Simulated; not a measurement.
## MgO (Periclase, Fm-3m): optical mode 2 T1u, doublet against strain, fitted and tested on a withheld row

The database entry behind the starting cell differs from later determinations by our own check (about 0.1 % long), so it need not match the best structure at ambient conditions.

System: MgO (Periclase, Fm-3m), 1 O and 1 Mg in the cell. From the study “MgO (Periclase, Fm-3m): modes against uniaxial strain along [001]”.

Method: DFT LDA, scalar-relativistic, plane waves, PAW; PAW set soft_1. Settings shared by all rows: cutoff 420 eV. These are harmonic frequencies at zero temperature: anharmonic shifts, linewidths and thermal expansion are left out. The PAW files were made for PBE; the program adapts parts of them to the functional of the run, but their partial waves stay those of PBE, an approximation that was not tested in this session. Only the zone centre was solved, so an instability at another wavevector cannot show here.

Without the LO-TO term; optical modes are counted from below at rest and tracked from member to member by their patterns, and modes that stay within 0.3 cm⁻¹ of each other stand once; labels, where given, are those at rest; the edges not held and the atoms are relaxed in each cell.

Computed values, one withheld:

```tsv
strain (%)	optical mode 2 T1u, doublet (cm⁻¹)
-4	363.53
-3	375.94
-2	?
-1	397.61
0	407.06
1	415.96
2	424.12
3	431.71
4	438.80
```

What optical mode 2 T1u, doublet should the row at strain = -2 % hold? Fit a suitable law to the other rows.

**Law.** A mode that keeps its pattern shifts smoothly with strain, linearly at first; a cubic holds the slope and its change. In symbols, ω = c0 + c1 x + c2 x² + c3 x³, x in %, with optical mode 2 T1u, doublet in cm⁻¹.

**Fit.** Least squares on 8 rows gives c0 = 407.14, c1 = 9.1602, c2 = -0.37199 and c3 = 0.01547.

```tsv
strain (%)	computed	fit	computed − fit
-4	363.53	363.557	-0.027
-3	375.94	375.894	0.046
-1	397.61	397.592	0.018
0	407.06	407.140	-0.080
1	415.96	415.944	0.016
2	424.12	424.096	0.024
3	431.71	431.690	0.020
4	438.80	438.819	-0.019
```

At zero strain the mode shifts by 9.16 cm⁻¹, or 2.25 %, for each percent of strain.

**Prediction.** At strain = -2 % the law predicts 387.208 cm⁻¹. The computed value is 387.26 cm⁻¹, 0.052 above the prediction (under 0.1 % of it). The row lies between fitted rows, so this is an interpolation. The miss is 1.4 times the rms residual of the fit, 0.037.

Measured cost of this study's runs, whether or not they are used above (LDA, MgO, 2 atoms, cutoff 420 eV), all on 4 threads of Arm Neoverse V2, shared host:

| run | k-mesh | runs | wall time |
| --- | --- | --- | --- |
| cell relaxation | 10×10×10 | 1 | 1.9 s |
| cell relaxation | 12×12×12 | 9 | 0.71 to 3.6 s each |
| DFPT phonons | 12×12×12 | 9 | 3.5 to 14 s each |

[Logs are printed without paths, hosts, clocks, repeated set-up lines and the standing remarks that a program may print on its own settings, such as how far it seeks lower states.]

[Hosts, paths, dates, database ids (printed as entryN), source tags and the programs' standing remarks are cut or masked in the printed files.]
